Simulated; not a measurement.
## λ, α²F and ρ(T) of LaMgNi4 (F-43m)

The plan: relax LaMgNi4 (F-43m), check its phonons, and, if the lattice is stable, compute its Eliashberg function and ρ(T).

Method: DFT PBEsol, scalar-relativistic, plane waves, PAW.

Experimental background.

For LaMgNi4 (Mg self-flux crystal, slightly Mg-rich), “Hindered Quadrupole Order in PrMgNi4 with a Nonmagnetic Doublet Ground State” (2019, arxiv:1905.11706) gives, by thermal relaxation calorimetry: Sommerfeld coefficient γ (electronic specific heat coefficient, C/T vs T^2 extrapolated to 0 K) 19 mJ/(mol K²).

### 1. The structure

Symmetry: F-43m, No. 216, cubic system. Conventional cell: a = 7.073 Å, b = 7.073 Å, c = 7.073 Å, α = 90.00°, β = 90.00°, γ = 90.00°. La has 12 Ni at 2.94 Å and 4 Mg at 3.06 Å nearest. Nearest to Mg lie 12 Ni at 2.93 Å and 4 La at 3.06 Å. Nearest to Ni lie 6 Ni at 2.47 to 2.54 Å and 3 Mg at 2.93 Å and 3 La at 2.94 Å. Farther neighbours are not listed.

### 2. Relaxation

The structure is brought to rest under this functional.

File input.yaml:

```yaml
crystal:
  lattice:
    - [0.0, 3.5366854507, 3.5366854507]
    - [3.5366854507, 0.0, 3.5366854507]
    - [3.5366854507, 3.5366854507, 0.0]
  atoms:
    - { symbol: La, position: [0.0, 0.0, 0.0] }
    - { symbol: Mg, position: [0.25, 0.25, 0.25] }
    - { symbol: Ni, position: [0.62321954, 0.62321954, 0.62321954] }
    - { symbol: Ni, position: [0.62321954, 0.62321954, 0.13034139] }
    - { symbol: Ni, position: [0.13034139, 0.62321954, 0.62321954] }
    - { symbol: Ni, position: [0.62321954, 0.13034139, 0.62321954] }
kpoints:
  mp_grid: { grid: [6, 6, 6] }
hamiltonian:
  xc: pbesol
scf:
  occupations: { method: gaussian, width: 0.1 }
output:
  forces: true
  stress: true
  eigenvalues: true
relax:
  adjacent_minimum: "off"
  f_tol: 0.005
  max_steps: 80
  cell: { stress_tol: 0.05 }
```

Started as:

```
$ dft run input.yaml --threads 16 --pin off --max-ram 61440MiB --backend cuda --events-out ev --progress --plain --runs-dir out
```

Numbers of over 12 decimals in the logs are rounded to 6 here.

Output:

```text
Engine: dft, aarch64-unknown-linux-gnu
Pseudopotentials: kind: paw
Pseudopotential: La, paw, valence charge 11, recommended cutoff 420 eV (normal), La.paw
Pseudopotential: Mg, paw, valence charge 10, recommended cutoff 420 eV (normal), Mg.paw
Pseudopotential: Ni, paw, valence charge 18, recommended cutoff 420 eV (normal), Ni.paw
Functional definition: PBEsol
  exchange = pbesol_x
  correlation = pbesol_c
[...]
Crystal: 6 atoms, lattice volume = 88.475 Å³
Basis set: ecut = 420 eV, 1759 PW (Γ), exchange–correlation on 72×72×72 points (8 copies of the dense FFT grid, shifted against one another)
Bands: 56, of which v1, the nominal top of the filled ones, is band 47 counted from 1 (46 counted from 0)
Symmetry: 24 space group operations
Space group: F-43m (ITA 216), of the structure as read, at distance tolerance 4.5e-5 Å
k-points: 16 of 216 (time reversal used)
Non-local potential: La, projectors of the file, l = 0: 3, l = 1: 2, l = 2: 2, l = 3: 3
Non-local potential: Mg, projectors of the file, l = 0: 3, l = 1: 2, l = 2: 1
Non-local potential: Ni, projectors of the file, l = 0: 3, l = 1: 2, l = 2: 3, l = 3: 1
PAW form: soft (Blöchl's): semilocal exchange-correlation on the pseudo side does not see the compensation charge
PAW frozen core: La, regenerated for the run's functional, and the local potential with it (the file was generated under x = pbe(κ = 0.804, μ = 0.219515), c = pbe(β = 0.066725))
PAW frozen core: Mg, regenerated for the run's functional, and the local potential with it (the file was generated under x = pbe(κ = 0.804, μ = 0.219515), c = pbe(β = 0.066725))
PAW frozen core: Ni, regenerated for the run's functional, and the local potential with it (the file was generated under x = pbe(κ = 0.804, μ = 0.219515), c = pbe(β = 0.066725))
PAW one-centre angular grid: La, 590 points (default); XC on 64 Gauss nodes
PAW one-centre angular grid: Mg, 110 points (default); XC on 64 Gauss nodes
PAW one-centre angular grid: Ni, 590 points (default); XC on 64 Gauss nodes
Initial density: superposition of atomic densities (neutral atoms: chi_scale 0, normalization atom), corrected by the library's trained network
Initial wavefunctions: pseudopotential atomic-orbital guess
[...]
Functional: x = pbesol(κ = 0.804, μ = 0.123457), c = pbesol(β = 0.046)
SCF iter   1: F=—  HF=-31295.055299 eV  |F-HF|=—  |Δ(HF+E_count)|=         —  Δρ=3.05e-2  dr2=5.85e-1  ethr=1.77e-3  ⟨swp⟩=5.5  Hψ=2936  notcnv=0
preconditioner: auto → Kerker (q_TF=auto, 2.751 Å⁻¹)  [metal: Δε(μ)=0.046 eV  Ē_g=5.895 eV  σ=0.100 eV  W_gap=0.25  n_scr=26 (ndim 8)  ℏωp=28.2 eV  f_vac=0.000  D(μ)=8.50/eV (n_scr^D=112)]
SCF iter   2: F=—  HF=-31295.000918 eV  |F-HF|=—  |Δ(HF+E_count)|=   5.44e-2  Δρ=6.19e-3  dr2=3.18e-2  ethr=6.29e-4  ⟨swp⟩=2.0  Hψ=1119  notcnv=0  defer=47
[...]
SCF iter   8: F=-31294.997149 eV  HF=-31294.997149 eV  |F-HF|=1.58e-8  |Δ(HF+E_count)|=   5.63e-8  Δρ=3.89e-6  dr2=2.34e-8  ethr=1.08e-10  ⟨swp⟩=9.5  Hψ=3920  notcnv=0
SCF 1 converged in 8 iterations: F = -31294.997149 eV  dr2 = 2.34e-8
  greatest PAW one-centre occupation: 1.001 electrons in one spin orbital (limit 2), on the Ni atom at site 5 (counted from 0), in its partial waves of l = 1
relax step   1: F+E_penalty+E_count = -31294.99714921 eV  Δ(F+E_penalty+E_count) = +0.000e0 eV  max|allowed force component| = 1.785e-2 eV/Å  Δτ_max = 0.0000 Å  P = -2.380 GPa  Ω = 88.475 Å³  (8 SCF iters, dr2 threshold 1.00e-7 eV, accepted)
[...]
Crystal: 6 atoms, lattice volume = 86.797 Å³
Basis set: ecut = 420 eV, 1687 PW (Γ), exchange–correlation on 72×72×72 points (8 copies of the dense FFT grid, shifted against one another)
[...]
iter 1 solved again at ethr=1.68e-5 eV; its pass at ethr=3.10e-3 eV (dr2=1.56e-2 eV) is discarded
SCF iter   1: F=—  HF=-31295.011806 eV  |F-HF|=—  |Δ(HF+E_count)|=         —  Δρ=4.72e-3  dr2=1.42e-2  ethr=1.68e-5  ⟨swp⟩=2.1  Hψ=4025  notcnv=0
preconditioner: auto → Kerker (q_TF=auto, 2.760 Å⁻¹)  [metal: Δε(μ)=0.046 eV  Ē_g=6.062 eV  σ=0.100 eV  W_gap=0.25  n_scr=26 (ndim 8)  ℏωp=28.5 eV  f_vac=0.000  D(μ)=7.93/eV (n_scr^D=112)]
[...]
SCF 2 converged in 6 iterations: F = -31295.010889 eV  dr2 = 3.96e-7
[...]
relax step   2: F+E_penalty+E_count = -31295.01088923 eV  Δ(F+E_penalty+E_count) = -1.374e-2 eV  max|allowed force component| = 7.159e-3 eV/Å  Δτ_max = 0.0021 Å  P = -0.119 GPa  Ω = 86.797 Å³  energy of the carried Pulay correction = +2.683e-4 eV  (6 SCF iters, dr2 threshold 6.00e-7 eV, accepted)
[...]
SCF 3 converged in 6 iterations: F = -31295.010950 eV  dr2 = 2.20e-9
[...]
relax step   3: F+E_penalty+E_count = -31295.01095023 eV  Δ(F+E_penalty+E_count) = -6.100e-5 eV  max|allowed force component| = 3.930e-3 eV/Å  Δτ_max = 0.0004 Å  P = +0.009 GPa  Ω = 86.706 Å³  energy of the carried Pulay correction = +2.831e-4 eV  (6 SCF iters, dr2 threshold 3.52e-8 eV, accepted)
[...]
SCF 4 converged in 6 iterations: F = -31295.010654 eV  dr2 = 8.18e-12
relax step   4: F+E_penalty+E_count = -31295.01065382 eV  Δ(F+E_penalty+E_count) = +2.964e-4 eV  max|allowed force component| = 3.955e-3 eV/Å  Δτ_max = 0.0000 Å  P = +0.013 GPa  Ω = 86.706 Å³  stress off target by 1.31e-2 GPa  SCF on the basis re-selected at this cell (its energy is not comparable with the rows above)  (6 SCF iters)
[...]
SCF converged after 6 iterations
Free energy (F): -31295.010654 eV
Harris-Foulkes:  -31295.010654 eV  (|F-HF|=1.09e-11)
Internal energy: -31294.971830 eV  (E = F + TS)
E sigma→0 (E₀):  -31294.991242 eV
Entropy (-TS):   -0.038824 eV (-6.471 meV/atom)
Fermi energy:    15.111484 eV
--- Per-component energies (eV) ---
  E_band       = -1570.472074
  E_kinetic    = 1412.106918
  E_local      = -18572.323174  (includes V_loc(G=0)·N_el)
  E_nonlocal   = 2743.895756
  E_hartree    = 7834.289941
  E_xc         = -508.225388
  E_vxc        = -626.116002  (∫ρ·V_xc dr)
  E_paw        = -11995.609361  (= ΣΔE_a)
  E_vpaw       = -2196.617264  (= ΣTr[D̂ρ^β])
  E_aug_tail   = 0.002033  (compensation charges beyond the density's cutoff)
  E_ewald      = -12210.126083
  E_core_change = 1.017527  (= ΣΔE_core)
  E_smearing   = -0.038824  (= −TS)
  E_closure    = -0.000000  (closes the sum)
  Σ components = -31295.010654   (vs F -31295.010654, Δ=0.00e0)
--- Forces (eV/Å), atoms counted from 1 ---
  atom   1  La    -0.00000000     0.00000000    -0.00000000
  atom   2  Mg     0.00000000     0.00000000    -0.00000000
  atom   3  Ni     0.00395514     0.00395514     0.00395514
  atom   4  Ni    -0.00395514    -0.00395514     0.00395514
  atom   5  Ni     0.00395514    -0.00395514    -0.00395514
  atom   6  Ni    -0.00395514     0.00395514    -0.00395514
  max |Σ_I F_I| component: 1.27e-16 eV/Å
--- Stress (GPa, compression-positive) ---
        0.013133       0.000000       0.000000
        0.000000       0.013133      -0.000000
        0.000000      -0.000000       0.013133
  P = ⅓ Tr σ = 0.0131 GPa (0.131 kbar)
--- Band table (eV; the first three rows and the last of 16) ---
  k-point 0: bands = [... 43 lower, 15.1666, 15.1666, 15.3242, 15.3242, 15.3242, 15.6317, 15.7241, 15.7241, ... 5 higher]
  k-point 1: bands = [... 43 lower, 14.6309, 14.6317, 15.3242, 15.4301, 15.4301, 15.6861, 16.4786, 16.4786, ... 5 higher]
  k-point 2: bands = [... 43 lower, 14.5481, 14.5481, 15.3242, 15.7127, 15.7833, 15.7833, 17.1479, 17.1479, ... 5 higher]
  k-point 15: bands = [... 43 lower, 14.2698, 14.5614, 14.5968, 15.1089, 15.5487, 16.9481, 17.8458, 18.0248, ... 5 higher]
--- Relaxed structure (3 steps of the walk, 3 accepted, 1 SCFs on fresh bases) ---
  F+E_penalty+E_count = -31295.01065382 eV   max|allowed force component| = 3.955e-3 eV/Å   (the final SCF, on the basis selected at the relaxed cell)
  cell:  # Å, volume = 86.7057 Å³
    - [0, 3.512955, 3.512955]
    - [3.512955, 0, 3.512955]
    - [3.512955, 3.512955, 0]
  atoms:
    - { symbol: La, position: [2.3125175558812967e-17, 2.3099628989207064e-17, 2.315966342778093e-17] }
    - { symbol: Mg, position: [0.250000, 0.250000, 0.250000] }
    - { symbol: Ni, position: [0.623418, 0.623418, 0.623418] }
    - { symbol: Ni, position: [0.623418, 0.623418, 0.129745] }
    - { symbol: Ni, position: [0.129745, 0.623418, 0.623418] }
    - { symbol: Ni, position: [0.623418, 0.129745, 0.623418] }
```

Wall time 3 s (1 × NVIDIA GB200 with 16 threads of Arm Neoverse V2, shared host); peak memory 1.2 GiB.

This run has no spin polarisation, although Ni can carry a moment.

Step by step:

| step | energy less that of the first step (eV) | largest force component (eV/Å) | pressure (GPa) | volume (Å³) |
| --- | --- | --- | --- | --- |
| 1 | 0.0000 | 0.0178 | -2.38 | 88.47 |
| 2 | -0.0137 | 0.0072 | -0.12 | 86.80 |
| 3 | -0.0138 | 0.0039 | 0.01 | 86.71 |
| 4 | -0.0135 | 0.0040 | 0.01 | 86.71 |

The log counts 1 steps on a newly chosen plane-wave basis, not all of them marked here; energy and pressure can jump at such steps.

Forces are held to the 24 operations that the run works with; a distortion that breaks them can't arise in this run.

| conventional cell, symmetrised | before | after | change |
| --- | --- | --- | --- |
| a (Å) | 7.073 | 7.026 | -0.7 % |
| b (Å) | 7.073 | 7.026 | -0.7 % |
| c (Å) | 7.073 | 7.026 | -0.7 % |
| volume (Å³/atom) | 14.75 | 14.45 | -2.0 % |

Final coordinates:

```xyz
6
Lattice="0.0000 3.5130 3.5130 3.5130 0.0000 3.5130 3.5130 3.5130 0.0000" Properties=species:S:1:pos:R:3 pbc="T T T"
La    0.0000    0.0000    0.0000
Mg    1.7565    1.7565    1.7565
Ni    4.3801    4.3801    4.3801
Ni    2.6458    2.6458    4.3801
Ni    4.3801    2.6458    2.6458
Ni    2.6458    4.3801    2.6458
```

This step gave:

| Item | Value |
| --- | --- |
| pressure | 0.01313 GPa |
| volume per atom | 14.45 Å³/atom |
| metallic on mesh | yes |
| gap on the k-mesh | 0 eV |

The largest force is now 0.0040 eV/Å and the largest stress component 0.013 GPa.

### 3. Tight relaxation

Phonons are second derivatives about the minimum, so the remaining forces must be small: the thresholds are tightened.

File input.yaml:

```yaml
crystal:
  lattice:
    - [0.0, 3.5129545126, 3.5129545126]
    - [3.5129545126, 0.0, 3.5129545126]
    - [3.5129545126, 3.5129545126, 0.0]
  atoms:
    - { symbol: La, position: [0.0, 0.0, 0.0] }
    - { symbol: Mg, position: [0.25, 0.25, 0.25] }
    - { symbol: Ni, position: [0.6234184483, 0.6234184483, 0.6234184483] }
    - { symbol: Ni, position: [0.6234184483, 0.6234184483, 0.1297446551] }
    - { symbol: Ni, position: [0.1297446551, 0.6234184483, 0.6234184483] }
    - { symbol: Ni, position: [0.6234184483, 0.1297446551, 0.6234184483] }
kpoints:
  mp_grid: { grid: [8, 8, 8] }
hamiltonian:
  xc: pbesol
scf:
  occupations: { method: methfessel_paxton, width: 0.2 }
output:
  forces: true
  stress: true
  eigenvalues: true
relax:
  adjacent_minimum: "off"
  f_tol: 0.001
  max_steps: 60
  cell: { stress_tol: 0.01 }
```

Output:

```text
[the first part of the log is left out]
  E_closure    = -0.000000  (closes the sum)
  Σ components = -31295.001218   (vs F -31295.001218, Δ=0.00e0)
--- Forces (eV/Å), atoms counted from 1 ---
  atom   1  La    -0.00000000     0.00000000     0.00000000
  atom   2  Mg     0.00000000    -0.00000000    -0.00000000
  atom   3  Ni     0.00032247     0.00032247     0.00032247
  atom   4  Ni    -0.00032247    -0.00032247     0.00032247
  atom   5  Ni     0.00032247    -0.00032247    -0.00032247
[...]
--- Relaxed structure (2 steps of the walk, 2 accepted, 1 SCFs on fresh bases) ---
[...]
cell:  # Å, volume = 86.7335 Å³
    - [0, 3.513329, 3.513329]
    - [3.513329, 0, 3.513329]
    - [3.513329, 3.513329, 0]
  atoms:
    - { symbol: La, position: [0, 0, 0] }
    - { symbol: Mg, position: [0.25, 0.25, 0.25] }
    - { symbol: Ni, position: [0.623418, 0.623418, 0.623418] }
    - { symbol: Ni, position: [0.623418, 0.623418, 0.129747] }
    - { symbol: Ni, position: [0.129747, 0.623418, 0.623418] }
    - { symbol: Ni, position: [0.623418, 0.129747, 0.623418] }
[key lines of the parts left out:]
P = ⅓ Tr σ = 0.0045 GPa (0.045 kbar)
```

It took 3.9 s on 1 × NVIDIA GB200 with 16 threads; peak memory 1.1 GiB; 6.1 s of CPU time.

Little changed from the start: no atom moved by 0.005 Å and no cell edge by 0.1 %.

Numbers from this step:

| Item | Value |
| --- | --- |
| pressure | 0.004508 GPa |
| volume per atom | 14.46 Å³/atom |

The largest force is now 3.2e-4 eV/Å and the largest stress component 0.0045 GPa, small enough for phonons.

(Continued in part 2 of 3.)

[Logs are printed without paths, hosts, clocks, repeated set-up lines and the standing remarks that a program may print on its own settings, such as how far it seeks lower states.]

[Hosts, paths, dates, database ids (printed as entryN), source tags and the programs' standing remarks are cut or masked in the printed files.]
